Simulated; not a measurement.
**C_Ca (−1) in a 54-atom cell of CaO (Fm-3m)**

Wanted: the geometry of C_Ca at charge −1 in CaO (Fm-3m), and the states that it brings. We take a cell of 54 host atoms with 1 Ca taken out and 1 C put in.

Method: plane-wave PAW DFT, r2SCAN; relaxation and single points of a defect supercell at fixed charge in a uniform background.

## Step 1: The structure

The cell holds 54 atoms: 26 Ca, 27 O and 1 C. Cell: a = 10.173 Å, b = 10.173 Å, c = 10.173 Å, α = 60.0°, β = 60.0°, γ = 60.0°. It derives from CaO (space group Fm-3m). Nearest the centre at fractional (0.667, 0.667, 0.333): C51 at 0.00 Å, O28 at 2.40 Å, O44 at 2.40 Å, O32 at 2.40 Å, O34 at 2.40 Å, O46 at 2.40 Å, O50 at 2.40 Å, Ca21 at 3.39 Å. The cell carries charge −1.

Coordinates:

```xyz
54
Lattice="0.0000 7.1931 7.1931 7.1931 0.0000 7.1931 7.1931 7.1931 0.0000" Properties=species:S:1:pos:R:3 pbc="T T T"
Ca    0.0000    0.0000    0.0000
O     2.3977    2.3977    2.3977
Ca    2.3977    2.3977    0.0000
O     4.7954    4.7954    2.3977
Ca    4.7954    4.7954    0.0000
O     7.1931    7.1931    2.3977
Ca    2.3977    0.0000    2.3977
O     4.7954    2.3977    4.7954
Ca    4.7954    2.3977    2.3977
O     7.1931    4.7954    4.7954
Ca    7.1931    4.7954    2.3977
O     9.5908    7.1931    4.7954
Ca    4.7954    0.0000    4.7954
O     7.1931    2.3977    7.1931
Ca    7.1931    2.3977    4.7954
O     9.5908    4.7954    7.1931
Ca    9.5908    4.7954    4.7954
O    11.9885    7.1931    7.1931
Ca    0.0000    2.3977    2.3977
O     2.3977    4.7954    4.7954
Ca    2.3977    4.7954    2.3977
O     4.7954    7.1931    4.7954
Ca    4.7954    7.1931    2.3977
O     7.1931    9.5908    4.7954
Ca    2.3977    2.3977    4.7954
O     4.7954    4.7954    7.1931
Ca    4.7954    4.7954    4.7954
O     7.1931    7.1931    7.1931
Ca    7.1931    7.1931    4.7954
O     9.5908    9.5908    7.1931
Ca    4.7954    2.3977    7.1931
O     7.1931    4.7954    9.5908
Ca    7.1931    4.7954    7.1931
O     9.5908    7.1931    9.5908
Ca    9.5908    7.1931    7.1931
O    11.9885    9.5908    9.5908
Ca    0.0000    4.7954    4.7954
O     2.3977    7.1931    7.1931
Ca    2.3977    7.1931    4.7954
O     4.7954    9.5908    7.1931
Ca    4.7954    9.5908    4.7954
O     7.1931   11.9885    7.1931
Ca    2.3977    4.7954    7.1931
O     4.7954    7.1931    9.5908
Ca    4.7954    7.1931    7.1931
O     7.1931    9.5908    9.5908
Ca    7.1931    9.5908    7.1931
O     9.5908   11.9885    9.5908
Ca    4.7954    4.7954    9.5908
O     7.1931    7.1931   11.9885
C     7.1931    7.1931    9.5908
O     9.5908    9.5908   11.9885
Ca    9.5908    9.5908    9.5908
O    11.9885   11.9885   11.9885
```

Known beforehand: the electronic dielectric constant, 3.85, and the static one, 16.67, computed on the host (DFPT, PBEsol, on the r2SCAN cell), and a cell off the functional's own equilibrium shifts the ionic part.

The cell's shortest repeat is 10.2 Å.

The total moment is held at 1 μB.

## Step 2: Relaxing the atoms, r2SCAN

Random displacements of about 0.05 Å break the site symmetry at the start, so that the relaxation can reach a distorted minimum if there is one. Forces are taken at one point at (¼, ¼, ¼). The cell holds 1 electron more than the neutral one, with a uniform background that keeps it neutral on the whole. The electron count is odd, so at least one spin is unpaired; this run locks the moment at 1 μB.

qm1_M1.relax/input.yaml

```yaml
crystal:
  lattice:
    - [0.0, 2.39769239, 2.39769239]
    - [2.39769239, 0.0, 2.39769239]
    - [2.39769239, 2.39769239, 0.0]
  atoms:
    - { symbol: Ca, position: [0.0, 0.0, 0.0] }
    - { symbol: O, position: [0.5, 0.5, 0.5] }
  supercell: [3, 3, 3]
  defects: [{ substitution: { at: 50, symbol: C } }]
total_charge: -1
basis:
  ecutwfc: 500
  xc_grid: 2
hamiltonian:
  xc: r2scan
  pseudopotentials: { kind: paw, paw: { folder: soft_1 } }
kpoints:
  mp_grid: { grid: [1, 1, 1], shift: [0.25, 0.25, 0.25] }
magnetization:
  spin_polarized: true
  initial_magnetization: 1
  spin_locking: { lock_magnetization: hard }
scf:
  occupations: { method: fixed }
  max_iter: 80
output:
  forces: true
  charged_corrections: { epsilon: 3.85, static_epsilon: 16.67 }
relax:
  f_tol: 0.02
  max_steps: 80
  random_displacement: { amplitude: 0.05, seed: 5726 }
checkpoint:
  write: "../qm1_M1.relax.run"
  compress: false
  write_wavefunctions: true
  write_every: 100000
```

Run with:

```sh
> dft run input.yaml --threads 4 --pin off --max-ram 15073MiB --backend cpu --events-out ev --progress --plain --runs-dir out
```

Numbers of over 12 decimals in the logs are rounded to 6 here.

The log of the run:

```text
[... repeated set-up lines and file paths are left out, and long positions are rounded to six places ...]
Warning: This run holds its total moment fixed (magnetization.spin_locking.lock_magnetization: hard) and mixes its density by anderson or broyden (scf.mixing.algorithm, typed or taken by auto). [...]
Engine: dft, aarch64-unknown-linux-gnu
Pseudopotentials: kind: paw
Pseudopotential: Ca, paw, valence charge 10, recommended cutoff 500 eV (meta_gga), soft_1/Ca.paw
Pseudopotential: O, paw, valence charge 6, recommended cutoff 500 eV (meta_gga), soft_1/O.paw
Pseudopotential: C, paw, valence charge 4, recommended cutoff 500 eV (meta_gga), soft_1/C.paw
Functional definition: r2SCAN
  parameter k0 = 0.174
  parameter k1 = 0.065
  parameter a1 = 4.9479
  exchange = r2scan_x(k0 = k0, k1 = k1, a1 = a1)
  correlation = r2scan_c
Crystal: 54 atoms, lattice volume = 744.345 Å³
Basis set: ecut = 500 eV, 18883 PW (Γ), exchange–correlation on 150×150×150 points (8 copies of the dense FFT grid, shifted against one another)
Bands: 268, of which v1, the nominal top of the filled ones, is band 214 counted from 1 (213 counted from 0)
Symmetry: 1 space group operations
k-points: 1
Non-local potential: Ca, projectors of the file, l = 0: 3, l = 1: 2, l = 2: 2
Non-local potential: O, projectors of the file, l = 0: 2, l = 1: 2, l = 2: 1
Non-local potential: C, projectors of the file, l = 0: 2, l = 1: 2, l = 2: 1
PAW form: soft (Blöchl's): semilocal exchange-correlation on the pseudo side does not see the compensation charge
PAW frozen core: Ca, regenerated for the run's functional (the file was generated under x = pbe(κ = 0.804, μ = 0.219515), c = pbe(β = 0.066725))
PAW frozen core: O, regenerated for the run's functional (the file was generated under x = pbe(κ = 0.804, μ = 0.219515), c = pbe(β = 0.066725))
PAW frozen core: C, regenerated for the run's functional (the file was generated under x = pbe(κ = 0.804, μ = 0.219515), c = pbe(β = 0.066725))
PAW one-centre angular grid: Ca, 302 points (default); XC on 160 Gauss nodes
PAW one-centre angular grid: O, 302 points (default); XC on 160 Gauss nodes
PAW one-centre angular grid: C, 302 points (default); XC on 219 of its mesh's 2255 points in the sphere
Initial density: superposition of atomic densities (chi_scale 0.1, normalization cell, long waves kept (reshape's long-wave potential 0.29 eV rms))
Starting moments: Σ|m| = 1 μB on 54 of 54 sites
Initial wavefunctions: pseudopotential atomic-orbital guess
Functional: x = r2scan, c = r2scan; τ floored in thin density (d = 2e-4 eV/Å³)
SCF iter   1: F=—  HF=-63057.205499 eV  |F-HF|=—  |Δ(HF+E_count)|=         —  Δρ=4.73e-2 (↑4.73e-2 ↓4.65e-2)  dr2=8.29e1  dr2_τ=4.45e-1  dr2_m=1.06e-2  M=1.000 μB ∫|m|=1.010 μB  β_m=1.20  ethr=3.10e-3  ⟨swp⟩=13.0  Hψ=4048  notcnv=0  defer=98
preconditioner: auto → Resta (q_TF=auto, 2.487 Å⁻¹)  ε∞=3.1  [insulator: Δε(μ)=0.022 eV  Ē_g=18.014 eV  n_scr=180 (ndim 8)  ℏωp=26.4 eV  f_vac=0.000  ε∞_Penn≈3.1]
spin=Collinear: Resta preconditioning applied to the charge; magnetization (m = ρ↑ − ρ↓) channel mixes plain (no charge-response kernel on spin).
SCF iter   2: F=—  HF=-63045.854818 eV  |F-HF|=—  |Δ(HF+E_count)|=    1.14e1  Δρ=1.97e-2 (↑1.97e-2 ↓1.96e-2)  dr2=1.79e1  dr2_τ=2.39e-1  dr2_m=5.08e-4  M=1.000 μB ∫|m|=1.058 μB  β_m=1.20  ethr=3.10e-3  ⟨swp⟩=4.0  Hψ=1242  notcnv=0  defer=103  κ⁻¹=1.0e0(r=1)
SCF iter   3: F=—  HF=-63045.189859 eV  |F-HF|=—  |Δ(HF+E_count)|=   6.65e-1  Δρ=1.88e-2 (↑1.88e-2 ↓1.15e-2)  dr2=5.91e0  dr2_τ=1.59e-1  dr2_m=4.18e-1  M=1.000 μB ∫|m|=1.169 μB  β_m=1.20  ethr=3.10e-3  ⟨swp⟩=5.0  Hψ=765  notcnv=0  defer=92  κ⁻¹=2.2e-1(r=2)
SCF iter   4: F=—  HF=-63046.122322 eV  |F-HF|=—  |Δ(HF+E_count)|=   9.32e-1  Δρ=1.20e-2 (↑1.20e-2 ↓9.59e-3)  dr2=3.25e0  dr2_τ=3.89e-2  dr2_m=5.60e-2  M=1.000 μB ∫|m|=1.139 μB  β_m=1.20  ethr=1.38e-3  ⟨swp⟩=3.0  Hψ=748  notcnv=0  defer=102  κ⁻¹=9.6e-3(r=3)
SCF iter   5: F=—  HF=-63046.507918 eV  |F-HF|=—  |Δ(HF+E_count)|=   3.86e-1  Δρ=6.95e-3 (↑6.95e-3 ↓6.62e-3)  dr2=5.89e-1  dr2_τ=3.26e-2  dr2_m=1.81e-1  M=1.000 μB ∫|m|=1.299 μB  β_m=1.20  ethr=7.61e-4  ⟨swp⟩=5.0  Hψ=1037  notcnv=0  defer=99  κ⁻¹=3.1e-3(r=4)
SCF iter   6: F=—  HF=-63047.060584 eV  |F-HF|=—  |Δ(HF+E_count)|=   5.53e-1  Δρ=3.11e-3 (↑3.11e-3 ↓2.78e-3)  dr2=1.94e-1  dr2_τ=4.06e-3  dr2_m=1.04e-2  M=1.000 μB ∫|m|=1.182 μB  β_m=1.20  ethr=1.38e-4  ⟨swp⟩=3.5  Hψ=832  notcnv=0  defer=104  κ⁻¹=3.1e-3(r=5)
SCF iter   7: F=—  HF=-63047.108414 eV  |F-HF|=—  |Δ(HF+E_count)|=   4.78e-2  Δρ=1.55e-3 (↑1.55e-3 ↓1.46e-3)  dr2=4.58e-2  dr2_τ=8.83e-4  dr2_m=4.96e-4  M=1.000 μB ∫|m|=1.148 μB  β_m=1.20  ethr=4.55e-5  ⟨swp⟩=5.0  Hψ=694  notcnv=0  defer=104  κ⁻¹=3.1e-4(r=6)
SCF iter   8: F=—  HF=-63047.116865 eV  |F-HF|=—  |Δ(HF+E_count)|=   8.45e-3  Δρ=7.79e-4 (↑7.79e-4 ↓6.42e-4)  dr2=8.12e-3  dr2_τ=1.64e-4  dr2_m=3.30e-4  M=1.000 μB ∫|m|=1.144 μB  β_m=1.20  ethr=1.07e-5  ⟨swp⟩=5.0  Hψ=630  notcnv=0  defer=105  κ⁻¹=5.9e-5(r=7)
SCF iter   9: F=—  HF=-63047.121977 eV  |F-HF|=—  |Δ(HF+E_count)|=   5.11e-3  Δρ=5.86e-4 (↑5.86e-4 ↓4.06e-4)  dr2=4.10e-3  dr2_τ=3.79e-5  dr2_m=1.14e-4  M=1.000 μB ∫|m|=1.142 μB  β_m=1.20  ethr=1.90e-6  ⟨swp⟩=3.0  Hψ=727  notcnv=0  defer=105  κ⁻¹=1.0e-5(r=8)
SCF iter  10: F=—  HF=-63047.122758 eV  |F-HF|=—  |Δ(HF+E_count)|=   7.80e-4  Δρ=4.65e-4 (↑4.65e-4 ↓3.28e-4)  dr2=2.25e-3  dr2_τ=1.40e-5  dr2_m=4.40e-5  M=1.000 μB ∫|m|=1.142 μB  β_m=1.20  ethr=9.61e-7  ⟨swp⟩=3.0  Hψ=622  notcnv=0  defer=105  κ⁻¹=5.8e-6(r=8)
SCF iter  11: F=—  HF=-63047.123142 eV  |F-HF|=—  |Δ(HF+E_count)|=   3.84e-4  Δρ=2.62e-4 (↑2.62e-4 ↓2.13e-4)  dr2=9.07e-4  dr2_τ=4.54e-6  dr2_m=1.22e-5  M=1.000 μB ∫|m|=1.141 μB  β_m=1.20  ethr=5.26e-7  ⟨swp⟩=3.5  Hψ=630  notcnv=0  defer=105  κ⁻¹=1.5e-5(r=8)
SCF iter  12: F=—  HF=-63047.123077 eV  |F-HF|=—  |Δ(HF+E_count)|=   6.53e-5  Δρ=1.47e-4 (↑1.47e-4 ↓1.06e-4)  dr2=2.00e-4  dr2_τ=3.13e-6  dr2_m=1.16e-5  M=1.000 μB ∫|m|=1.139 μB  β_m=1.20  ethr=2.12e-7  ⟨swp⟩=3.0  Hψ=774  notcnv=0  defer=105  κ⁻¹=8.6e-6(r=8)
SCF iter  13: F=—  HF=-63047.123193 eV  |F-HF|=—  |Δ(HF+E_count)|=   1.17e-4  Δρ=1.33e-4 (↑1.33e-4 ↓8.24e-5)  dr2=1.47e-4  dr2_τ=1.33e-6  dr2_m=8.51e-6  M=1.000 μB ∫|m|=1.139 μB  β_m=1.20  ethr=4.69e-8  ⟨swp⟩=2.5  Hψ=623  notcnv=0  defer=105  κ⁻¹=3.4e-5(r=8)
SCF iter  14: F=—  HF=-63047.123299 eV  |F-HF|=—  |Δ(HF+E_count)|=   1.06e-4  Δρ=1.03e-4 (↑1.03e-4 ↓6.38e-5)  dr2=9.25e-5  dr2_τ=5.78e-7  dr2_m=3.48e-6  M=1.000 μB ∫|m|=1.139 μB  β_m=1.20  ethr=3.45e-8  ⟨swp⟩=4.0  Hψ=927  notcnv=0  defer=105  κ⁻¹=1.5e-5(r=8)
[...]
relax step  15: F+E_penalty+E_count = -63051.23921741 eV  Δ(F+E_penalty+E_count) = +1.350e-4 eV  max|allowed force component| = 5.250e-2 eV/Å  Δτ_max = 0.0057 Å  (7 SCF iters, rejected (line search))
SCF iter   1: F=—  HF=-63051.237420 eV  |F-HF|=—  |Δ(HF+E_count)|=         —  Δρ=1.84e-4 (↑1.84e-4 ↓1.54e-4)  dr2=4.22e-4  dr2_τ=5.43e-4  dr2_m=4.18e-5  M=1.000 μB ∫|m|=1.108 μB  β_m=1.20  ethr=8.68e-7  ⟨swp⟩=5.0  Hψ=1276  notcnv=0  defer=105
SCF iter   2: F=—  HF=-63051.237956 eV  |F-HF|=—  |Δ(HF+E_count)|=   5.36e-4  Δρ=1.00e-4 (↑1.00e-4 ↓9.71e-5)  dr2=1.55e-4  dr2_τ=2.33e-6  dr2_m=9.48e-7  M=1.000 μB ∫|m|=1.108 μB  β_m=1.20  ethr=9.89e-8  ⟨swp⟩=3.0  Hψ=1000  notcnv=0  defer=105  κ⁻¹=1.0e0(r=1)
SCF iter   3: F=—  HF=-63051.237952 eV  |F-HF|=—  |Δ(HF+E_count)|=   4.48e-6  Δρ=5.92e-5 (↑5.92e-5 ↓5.76e-5)  dr2=4.89e-5  dr2_τ=7.15e-7  dr2_m=1.10e-7  M=1.000 μB ∫|m|=1.108 μB  β_m=1.20  ethr=3.64e-8  ⟨swp⟩=2.0  Hψ=811  notcnv=0  defer=100  κ⁻¹=4.7e-2(r=2)
SCF iter   4: F=—  HF=-63051.239425 eV  |F-HF|=—  |Δ(HF+E_count)|=   1.47e-3  Δρ=1.86e-5 (↑1.86e-5 ↓1.86e-5)  dr2=4.76e-6  dr2_τ=9.46e-8  dr2_m=4.09e-8  M=1.000 μB ∫|m|=1.108 μB  β_m=1.20  ethr=1.15e-8  ⟨swp⟩=2.0  Hψ=811  notcnv=0  defer=100  κ⁻¹=2.8e-3(r=3)
SCF iter   5: F=—  HF=-63051.239427 eV  |F-HF|=—  |Δ(HF+E_count)|=   1.51e-6  Δρ=8.66e-6 (↑8.66e-6 ↓8.15e-6)  dr2=1.25e-6  dr2_τ=2.02e-8  dr2_m=1.35e-8  M=1.000 μB ∫|m|=1.108 μB  β_m=1.20  ethr=1.12e-9  ⟨swp⟩=2.5  Hψ=812  notcnv=0  defer=100  κ⁻¹=6.4e-4(r=4)
SCF iter   6: F=—  HF=-63051.239427 eV  |F-HF|=—  |Δ(HF+E_count)|=   3.21e-7  Δρ=2.61e-6 (↑2.61e-6 ↓2.35e-6)  dr2=1.18e-7  dr2_τ=2.18e-9  dr2_m=5.09e-9  M=1.000 μB ∫|m|=1.108 μB  β_m=1.20  ethr=2.94e-10  ⟨swp⟩=2.5  Hψ=812  notcnv=0  defer=100  κ⁻¹=1.7e-4(r=5)
SCF iter   7: F=-63051.239427 eV  HF=-63051.239427 eV  |F-HF|=1.74e-8  |Δ(HF+E_count)|=   4.04e-8  Δρ=1.53e-6 (↑1.45e-6 ↓1.53e-6)  dr2=3.31e-8  dr2_τ=7.49e-10  dr2_m=1.80e-10  M=1.000 μB ∫|m|=1.108 μB  ethr=2.34e-11  ⟨swp⟩=4.0  Hψ=1481  notcnv=0
SCF 16 converged in 7 iterations: F = -63051.239427 eV  dr2 = 3.31e-8
relax step  16: F+E_penalty+E_count = -63051.23942738 eV  Δ(F+E_penalty+E_count) = -7.500e-5 eV  max|allowed force component| = 3.479e-3 eV/Å  Δτ_max = 0.0021 Å  (7 SCF iters, accepted)
NSCF: frozen V_eff on 1 k-points
the band table was solved once a step of the walk had ended and its energy, with any forces and stress, was formed, with the checks that follow a solve (2512 applications of the Hamiltonian). They found nothing against the state; [...]
iter 1 solved again at ethr=7.75e-12 eV; its pass at ethr=3.10e-3 eV (dr2=3.31e-8 eV) is discarded
SCF iter   1: F=—  HF=-63051.239427 eV  |F-HF|=—  |Δ(HF+E_count)|=         —  Δρ=1.53e-6 (↑1.45e-6 ↓1.53e-6)  dr2=3.31e-8  dr2_τ=7.49e-10  dr2_m=1.80e-10  M=1.000 μB ∫|m|=1.108 μB  β_m=1.20  ethr=7.75e-12  ⟨swp⟩=1.0  Hψ=1494  notcnv=0
SCF iter   2: F=-63051.239427 eV  HF=-63051.239427 eV  |F-HF|=1.17e-8  |Δ(HF+E_count)|=   9.80e-9  Δρ=1.09e-6 (↑1.06e-6 ↓1.09e-6)  dr2=1.77e-8  dr2_τ=3.94e-10  dr2_m=8.00e-11  M=1.000 μB ∫|m|=1.108 μB  ethr=7.75e-12  ⟨swp⟩=3.0  Hψ=1055  notcnv=0
SCF 17 converged in 2 iterations: F = -63051.239427 eV  dr2 = 1.77e-8
NSCF: frozen V_eff on 1 k-points
the band table was solved once a step of the walk had ended and its energy, with any forces and stress, was formed, with the checks that follow a solve (1796 applications of the Hamiltonian). They found nothing against the state; [...]
SCF converged after 2 iterations
Stability not checked: this state was not tested for a lower state beside it, because the mixer in use, unlike msr1, does not test its closes by its own steps (another_mixer; see scf.mixing.algorithm and scf.lower_state_search)
Magnetization: 1.0000 μB (214.0000 up, 213.0000 down)
Absolute magnetization: 1.1111 μB (∫|ρ↑−ρ↓|, with the PAW one-centre terms)
Spin contamination: 0.0058 ħ² per cell (⟨S²⟩ above its minimum at these occupations)
Per-site moments (μB) at R_I (Å): [(-9.750279010178162e-5, 0.919571), (0.00213208, 0.976208), (0.000126696, 0.985607), [... 51 left out ...]
Free energy (F): -63051.239427 eV
Harris-Foulkes:  -63051.239427 eV  (|F-HF|=1.17e-8)
Internal energy: -63051.239427 eV  (E = F + TS)
E sigma→0 (E₀):  -63051.239427 eV
Fermi energy:    9.300226 (↑ 9.300226, ↓ 7.435652) eV
--- Per-component energies (eV) ---
  E_band       = -3047.339021
  E_kinetic    = 11365.336581
  E_local      = -24274.978270  (includes V_loc(G=0)·N_el)
  E_nonlocal   = 3755.225734
  E_hartree    = 8130.511354
  E_xc         = -5328.690075
  E_vxc        = -7587.091840  (∫ρ·V_xc dr)
  E_paw        = -27199.229479  (= ΣΔE_a)
  E_vpaw       = -3033.033489  (= ΣTr[D̂ρ^β])
  E_aug_tail   = 0.007213  (compensation charges beyond the density's cutoff)
  E_vtau       = 466.172257  (kinetic-family band-sum trace: ∫τ·v_τ [+ j·A + Jᵃ·Aᵃ] dr)
  E_ewald      = -29492.797996
  E_core_change = -6.624488  (= ΣΔE_core)
  E_smearing   = -0.000000  (= −TS)
  E_closure    = 0.000000  (closes the sum)
  E_deformation_potential = -18.900712  (in the stress; not in F)
  Σ components = -63051.239427   (vs F -63051.239427, Δ=0.00e0)
--- Forces (eV/Å), atoms counted from 1 ---
  atom   1  Ca     0.00003261     0.00017575     0.00089918
  atom   2  O     -0.00041073     0.00156497     0.00047554
  [... 25 atoms left out ...]
  atom  28  O     -0.00011355    -0.00030992     0.00404737
  [... 3 atoms left out ...]
  atom  32  O     -0.00048729     0.00051989     0.00076245
  atom  33  Ca    -0.00053953     0.00022808    -0.00017052
  atom  34  O      0.00256057     0.00371596    -0.00006834
  atom  35  Ca     0.00054756    -0.00040076    -0.00107184
  [... 8 atoms left out ...]
  atom  44  O     -0.00193147     0.00357978    -0.00008530
  atom  45  Ca    -0.00045123    -0.00050139    -0.00008788
  atom  46  O     -0.00001365    -0.00032284     0.00048496
  [... 3 atoms left out ...]
  atom  50  O     -0.00053840     0.00087109    -0.00017634
  atom  51  C      0.00188023    -0.00190575     0.00024649
  [... 3 atoms left out ...]
  max |Σ_I F_I| component: 3.24e-2 eV/Å
--- Charged-cell corrections in eV (Makov–Payne, q = -1.000 e, ε = 16.670) ---
  F (periodic)     = -63051.239427  (uncorrected; the corrections below are reported, never added to it)
  E_corr1          = +0.137647  (monopole, q²α_M/2εL)
  F Makov-Payne    = -63051.101780  (F + E_corr1; no measured alignment; for a localised charge, not one spread in a band: unchecked)
  no potential alignment in this run, which stands beside a crystal: run the host's input off dft write-host-input, and read the two finished runs by dft place-levels (neither reads a slab, a wire or a sheet, whose cell leaves a vacuum)
--- Band table (eV) ---
  k-point 0 ↑: bands = ["-32.0496", "-32.0409", "-32.0061", "-32.0035", [... 260 left out ...] "15.5542", "15.5791", "15.5882", "15.6396"]
  k-point 0 ↓: bands = ["-32.0482", "-32.0407", "-31.9931", "-31.9905", [... 260 left out ...] "15.5639", "15.5894", "15.5955", "15.6486"]
--- Relaxed structure (16 steps of the walk, 15 accepted, 0 SCFs on fresh bases) ---
  F+E_penalty+E_count = -63051.23942738 eV   max|allowed force component| = 3.479e-3 eV/Å
  atoms:
    - { symbol: Ca, position: [0.004182, -0.000908, 0.000891] }
    - { symbol: O, position: [0.174696, 0.159167, 0.169170] }
    [... 25 atoms left out ...]
    - { symbol: O, position: [0.485298, 0.488349, 0.511652] }
    [... 3 atoms left out ...]
    - { symbol: O, position: [0.493963, 0.840930, 0.159424] }
    - { symbol: Ca, position: [0.324697, 0.652927, 0.346989] }
    - { symbol: O, position: [0.486323, 0.847622, 0.522345] }
    - { symbol: Ca, position: [0.342835, 0.666828, 0.659604] }
    [... 8 atoms left out ...]
    - { symbol: O, position: [0.856604, 0.477444, 0.152519] }
    - { symbol: Ca, position: [0.669386, 0.340667, 0.333104] }
    - { symbol: O, position: [0.846811, 0.487092, 0.513017] }
    [... 3 atoms left out ...]
    - { symbol: O, position: [0.845200, 0.848263, 0.151716] }
    - { symbol: C, position: [0.581867, 0.751428, 0.247820] }
    [... 3 atoms left out ...]
```

Wall time 10 min (4 threads of Arm Neoverse V1, shared host); peak memory 3.2 GiB; 40 min of CPU time.

Relaxation path:

| step | energy less that of the first step (eV) | largest force component (eV/Å) |
| --- | --- | --- |
| 1 | 0.0000 | 1.7635 |
| 2 | -1.1725 | 0.6959 |
| 3 | -1.4490 | 0.2326 |
| 4 | -1.5344 | 0.4022 |
| 5 | -1.7879 | 1.2295 |
| 6 | -2.1893 | 2.0657 |
| 7 | -2.7289 | 2.7261 |
| 8 | -3.1036 | 3.1314 |
| 9 | -3.8317 | 0.7617 |
| 10 | -4.0741 | 0.4468 |
| 11 | -4.0907 | 0.5199 |
| 12 | -4.1147 | 0.0652 |
| 13 | -4.1155 | 0.0466 |
| 14 | -4.1160 | 0.0234 |
| 15 | -4.1159 | 0.0525 |
| 16 | -4.1161 | 0.0035 |

Relaxation step 15 was tried and not accepted.

The atoms that moved most (Å, from the sites as typed, ahead of the random displacement, the mean shift of all atoms taken out):

```csv
atom,dx,dy,dz,length
C51,-0.005,-1.225,-0.004,1.225
O44,-0.264,0.066,0.001,0.272
O34,0.264,0.063,0.001,0.271
O28,0.000,-0.022,-0.193,0.195
O46,0.001,0.191,0.000,0.191
O50,0.000,-0.022,0.189,0.190
Ca33,0.000,0.036,-0.165,0.169
Ca37,0.000,0.035,0.164,0.168
```

The largest force component ends at 0.0035 eV/Å, within the tolerance of 0.02 eV/Å. The energy fell by 4.12 eV, counted from the randomly displaced start.

Neighbours of C51 at the end:

```
atom  distance (Å)
 O32         1.268
Ca49         2.708
Ca21         2.717
Ca33         2.799
Ca37         2.807
 O28         2.853
 O50         2.856
 O44         2.953
 O34         2.961
```

Among the atoms that came to bonding distance: O32–C51 1.27 Å (from 2.40).

(Continued in part 2 of 2.)

[Logs are printed without paths, hosts, clocks, repeated set-up lines and the standing remarks that a program may print on its own settings, such as how far it seeks lower states.]

[Hosts, paths, dates, database ids (printed as entryN), source tags and the programs' standing remarks are cut or masked in the printed files.]

[A defect's name tells the site on which it was built; relaxed atoms can leave that site.]

[For some hosts the program warned that the k-mesh of the response run may be too coarse for force constants and the static dielectric constant; such warnings are not shown here.]
